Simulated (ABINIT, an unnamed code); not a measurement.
**Converging GW for MoSe2 (P6_3/mmc) in ABINIT**

Wanted: a converged G0W0 gap of MoSe2 (P6_3/mmc), or an estimate of the limit.

Program: ABINIT 10.8.3. Level of theory: PBE and many-body steps on it, plane waves. Results are calculated unless marked as measured.

Report form: the programs' logs are mostly left out.

The database entry behind the starting cell has ideal inner coordinates that were not refined, so it need not match the best structure at ambient conditions.

## 1. The structure

The structure is hexagonal, space group P6_3/mmc (No. 194). Conventional cell: a = 3.288 Å, b = 3.288 Å, c = 12.900 Å, α = 90.00°, β = 90.00°, γ = 120.00°. Mo has 6 Se at 2.49 Å nearest. Se has 3 Mo at 2.49 Å nearest. Farther neighbours and most contacts between anions are not listed.

Structure file:

```cif
data_structure
_symmetry_space_group_name_H-M 'P 1'
_symmetry_Int_Tables_number 1
_cell_length_a 3.2880
_cell_length_b 3.2880
_cell_length_c 12.9000
_cell_angle_alpha 90.000
_cell_angle_beta 90.000
_cell_angle_gamma 120.000
_cell_volume 120.78
loop_
_atom_site_label
_atom_site_type_symbol
_atom_site_fract_x
_atom_site_fract_y
_atom_site_fract_z
_atom_site_occupancy
Mo1 Mo 0.33333 0.66667 0.25000 1
Mo2 Mo 0.66667 0.33333 0.75000 1
Se3 Se 0.33333 0.66667 0.62500 1
Se4 Se 0.66667 0.33333 0.12500 1
Se5 Se 0.33333 0.66667 0.87500 1
Se6 Se 0.66667 0.33333 0.37500 1
```

The cell and positions come from the Crystallography Open Database and are kept as given unless a step says otherwise.

## 2. Empty states on the mesh, 3×3×1 mesh, 299 bands

This step: ABINIT 10.8.3; DFT, PBE, plane waves, norm-conserving pseudopotentials.

The sums over transitions need many empty states on a uniform mesh; this step solves for them.

The input, run.abi:

```
acell 3*1.0 Angstrom
rprim 
  3.287999999975 0.000000000006 0.000000000000
  -1.643999999993 2.847491527619 0.000000000000
  0.000000000000 0.000000000000 12.900000000000
ntypat 2
znucl 42 34
natom 6
typat 1 1 2 2 2 2
xred 
  0.333333333333 0.666666666667 0.250000000000
  0.666666666667 0.333333333333 0.750000000000
  0.333333333333 0.666666666667 0.625000000000
  0.666666666667 0.333333333333 0.125000000000
  0.333333333333 0.666666666667 0.875000000000
  0.666666666667 0.333333333333 0.375000000000
pp_dirpath "pseudos"
pseudos "Mo.upf, Se.upf"
ecut 48
ngkpt 3 3 1
nshiftk 1
shiftk 0 0 0
kptopt 1
chksymbreak 0
iscf -2
irdden 1
istwfk *1
nband 299
nbdbuf 26
tolwfr 1e-09
nstep 60
prtvol 0
indata_prefix "in"
outdata_prefix "out"
tmpdata_prefix "tmp"
```

The run is started by

```sh
$ OMP_NUM_THREADS=1 mpirun -n 3 abinit run.abi > log
```

The job ended after 3.9 min (3 MPI ranks of Arm Neoverse V1, shared host; peak memory 0.5 GiB).

Numbers from this step:

```yaml
gap: 0.8933 eV
k_of_the_valence_top: 0, 0, 0
k_of_the_conduction_bottom: 0.3333, 0.3333, 0
least_direct_gap: 1.376 eV
k_points_computed: 3
lowest_point_of_the_top_converged_band_above_the_valence_top: 71.0868 eV
```

On this mesh the gap is 0.893 eV.

The density comes from a self-consistent run that is not shown.

## 3. Screening, 3×3×1 mesh, 88 bands, screening to 59.9 eV

The RPA dielectric matrix is built and inverted for each q.

This step: RPA screening on PBE, plane waves, norm-conserving pseudopotentials.

run.abi, as its differences from that of step 2:

```diff
@@ -24,10 +24,11 @@
 chksymbreak 0
-iscf -2
-irdden 1
 istwfk *1
-nband 299
-nbdbuf 26
-tolwfr 1e-09
-nstep 60
-prtvol 0
+occopt 1
+irdwfk 1
+optdriver 3
+nband 88
+ecuteps 2.2
+inclvkb 2
+awtr 1
+symchi 1
 indata_prefix "in"
```

The run is started by

```sh
$ OMP_NUM_THREADS=1 mpirun -n 4 abinit run.abi > log
```

Run time: 26 s. Hardware: 4 MPI ranks; peak memory 1.7 GiB.

Numbers from this step:

- ε∞ with local fields, on this mesh, along the program's q direction: 19.08
- the same without local fields: 20.88
- plasma frequency: 37.62 eV
- plane waves in the screening matrix: 125

Local fields lower ε∞ by 9 %. On a Γ-centred mesh this coarse the value itself is usually too large, while a short band sum pulls it down.

## 4. 88 bands, 59.9 eV

The self-energy is evaluated for the states that the input lists, and the levels follow from it, in one-shot runs by the linearised quasiparticle equation.

This step: G0W0 on PBE, plane waves, norm-conserving pseudopotentials.

run.abi, as its differences from that of step 3:

```diff
@@ -27,8 +27,17 @@
 irdwfk 1
-optdriver 3
+optdriver 4
 nband 88
+gwcalctyp 0
+ecutsigx 48
+symsigma 1
+nkptgw 2
+kptgw 
+  0.0000000000 0.0000000000 0.0000000000
+  0.3333333333 0.3333333333 0.0000000000
+bdgw 
+  61 64
+  61 64
 ecuteps 2.2
-inclvkb 2
-awtr 1
-symchi 1
+irdscr 1
+ppmodel 1
 indata_prefix "in"
```

Elapsed: 8.8 s, on 4 MPI ranks; peak memory 1.4 GiB.

This step gave:

```
G0W0 gap on the points computed              : 1.419 eV
starting gap on the mesh                     : 0.8933 eV
k of the valence top                         : 0, 0, 0
k of the conduction bottom                   : 0.3333, 0.3333, 0
Z at the valence top                         : 0.786
Z at the conduction bottom                   : 0.779
least direct G0W0 gap on the computed points : 1.939 eV
```

The gap on the mesh goes from 0.89 eV to 1.42 eV, a correction of +0.53 eV.

## 5. Screening, 3×3×1 mesh, 148 bands, screening to 114.3 eV

This step: RPA screening on PBE, plane waves, norm-conserving pseudopotentials.

run.abi, as its differences from that of step 4:

```diff
@@ -27,17 +27,8 @@
 irdwfk 1
-optdriver 4
-nband 88
-gwcalctyp 0
-ecutsigx 48
-symsigma 1
-nkptgw 2
-kptgw 
-  0.0000000000 0.0000000000 0.0000000000
-  0.3333333333 0.3333333333 0.0000000000
-bdgw 
-  61 64
-  61 64
-ecuteps 2.2
-irdscr 1
-ppmodel 1
+optdriver 3
+nband 148
+ecuteps 4.2
+inclvkb 2
+awtr 1
+symchi 1
 indata_prefix "in"
```

Wall time 72 s (4 MPI ranks); peak memory 1.8 GiB.

Numbers from this step:

* ε∞ with local fields, on this mesh, along the program's q direction: 18.65
* the same without local fields: 21.01
* plasma frequency: 37.62 eV
* plane waves in the screening matrix: 329

## 6. 148 bands, 114.3 eV

This step: G0W0 on PBE, plane waves, norm-conserving pseudopotentials.

run.abi, as its differences from that of step 5:

```diff
@@ -27,8 +27,17 @@
 irdwfk 1
-optdriver 3
+optdriver 4
 nband 148
+gwcalctyp 0
+ecutsigx 48
+symsigma 1
+nkptgw 2
+kptgw 
+  0.0000000000 0.0000000000 0.0000000000
+  0.3333333333 0.3333333333 0.0000000000
+bdgw 
+  61 64
+  61 64
 ecuteps 4.2
-inclvkb 2
-awtr 1
-symchi 1
+irdscr 1
+ppmodel 1
 indata_prefix "in"
```

The job ended after 14 s (4 MPI ranks; peak memory 1.5 GiB).

Numbers from this step:

| Quantity | Value |
| --- | --- |
| G0W0 gap on the points computed | 1.475 eV |
| starting gap on the mesh | 0.8933 eV |
| k of the valence top | 0, 0, 0 |
| k of the conduction bottom | 0.3333, 0.3333, 0 |
| Z at the valence top | 0.785 |
| Z at the conduction bottom | 0.782 |
| least direct G0W0 gap on the computed points | 1.959 eV |

Against G0W0 in ABINIT (3×3×1 mesh, 88 bands, screening to 59.9 eV, Godby-Needs plasmon pole), the gap moves by +0.056 eV.

## 7. Screening, 3×3×1 mesh, 273 bands, screening to 174.2 eV

This step: RPA screening on PBE, plane waves, norm-conserving pseudopotentials.

run.abi, as its differences from that of step 6:

```diff
@@ -27,17 +27,8 @@
 irdwfk 1
-optdriver 4
-nband 148
-gwcalctyp 0
-ecutsigx 48
-symsigma 1
-nkptgw 2
-kptgw 
-  0.0000000000 0.0000000000 0.0000000000
-  0.3333333333 0.3333333333 0.0000000000
-bdgw 
-  61 64
-  61 64
-ecuteps 4.2
-irdscr 1
-ppmodel 1
+optdriver 3
+nband 273
+ecuteps 6.4
+inclvkb 2
+awtr 1
+symchi 1
 indata_prefix "in"
```

Wall time 3.5 min (4 MPI ranks); peak memory 2.3 GiB.

This step gave:

```
ε∞ with local fields, on this mesh, along the program's q direction : 18.51
the same without local fields                                       : 21.03
plasma frequency                                                    : 37.62 eV
plane waves in the screening matrix                                 : 663
```

## 8. 273 bands, 174.2 eV

This step: G0W0 on PBE, plane waves, norm-conserving pseudopotentials.

run.abi, as its differences from that of step 7:

```diff
@@ -27,8 +27,17 @@
 irdwfk 1
-optdriver 3
+optdriver 4
 nband 273
+gwcalctyp 0
+ecutsigx 48
+symsigma 1
+nkptgw 2
+kptgw 
+  0.0000000000 0.0000000000 0.0000000000
+  0.3333333333 0.3333333333 0.0000000000
+bdgw 
+  61 64
+  61 64
 ecuteps 6.4
-inclvkb 2
-awtr 1
-symchi 1
+irdscr 1
+ppmodel 1
 indata_prefix "in"
```

The job ended after 48 s (4 MPI ranks; peak memory 1.8 GiB).

Numbers from this step:

```yaml
g0w0_gap_on_the_points_computed: 1.455 eV
starting_gap_on_the_mesh: 0.8933 eV
k_of_the_valence_top: 0, 0, 0
k_of_the_conduction_bottom: 0.3333, 0.3333, 0
least_direct_g0w0_gap_on_the_computed_points: 1.935 eV
```

Against G0W0 in ABINIT (3×3×1 mesh, 148 bands, screening to 114.3 eV, Godby-Needs plasmon pole), the gap moves by −0.020 eV.

## 9. The runs together

Times are wall times on 4 MPI ranks of Arm Neoverse V1, shared host, good to a factor of about two. A run's time includes the screening step that it read.

| run | mesh | bands | screening cutoff (eV) | DFT gap (eV) | gap on the mesh (eV) | direct (eV) | ε∞ used | time |
| --- | --- | --- | --- | --- | --- | --- | --- | --- |
| 88 bands, 59.9 eV | 3×3×1 | 88 | 59.9 | 0.893 | 1.419 | 1.939 | 19.08 | 35 s |
| 148 bands, 114.3 eV | 3×3×1 | 148 | 114.3 | 0.893 | 1.475 | 1.959 | 18.65 | 86 s |
| 273 bands, 174.2 eV | 3×3×1 | 273 | 174.2 | 0.893 | 1.455 | 1.935 | 18.51 | 4.3 min |

## 10. What came out

| Item | Value |
| --- | --- |
| 88 bands, 59.9 eV | 1.419 eV |
| 148 bands, 114.3 eV | 1.475 eV |
| 273 bands, 174.2 eV | 1.455 eV |
| known limits | not at the basis limit; no spin-orbit coupling; coarse k mesh |

**Reading.** From the first rung to the last the gap moves by +0.04 eV for 7.4 times the time. The gap turns back along the series, so no limit is drawn from it. In the G0W0 runs levels were corrected at 2 k points alone, so a gap called «on the mesh» is the least over those, and an edge elsewhere would be missed. The 3×3×1 mesh is coarse for this cell, which bears on the long-range parts of exchange and screening. The many-body steps are scalar-relativistic: spin-orbit coupling is not in them.

[Paths, hosts, dates, memory and timing lines, banners, echoed tables and standing remarks are left out of the program output.]

[Logs are printed without paths, hosts, clocks, repeated set-up lines and the standing remarks that a program may print on its own settings, such as how far it seeks lower states.]

[Runs of the session that timed out or met a known fault of the program may be left out.]

[Hosts, paths, dates, database ids (printed as entryN), source tags and the programs' standing remarks are cut or masked in the printed files.]

[G0W0 gaps are taken among the corrected bands and points alone; a level outside them can change the order at an edge.]

[Where the unnamed code stands beside ABINIT at settings called matched, ABINIT's density can come from a denser mesh and the files from another edition; pairs whose starting gaps differed by over 0.03 eV were left out, so agreement reads better than it is.]
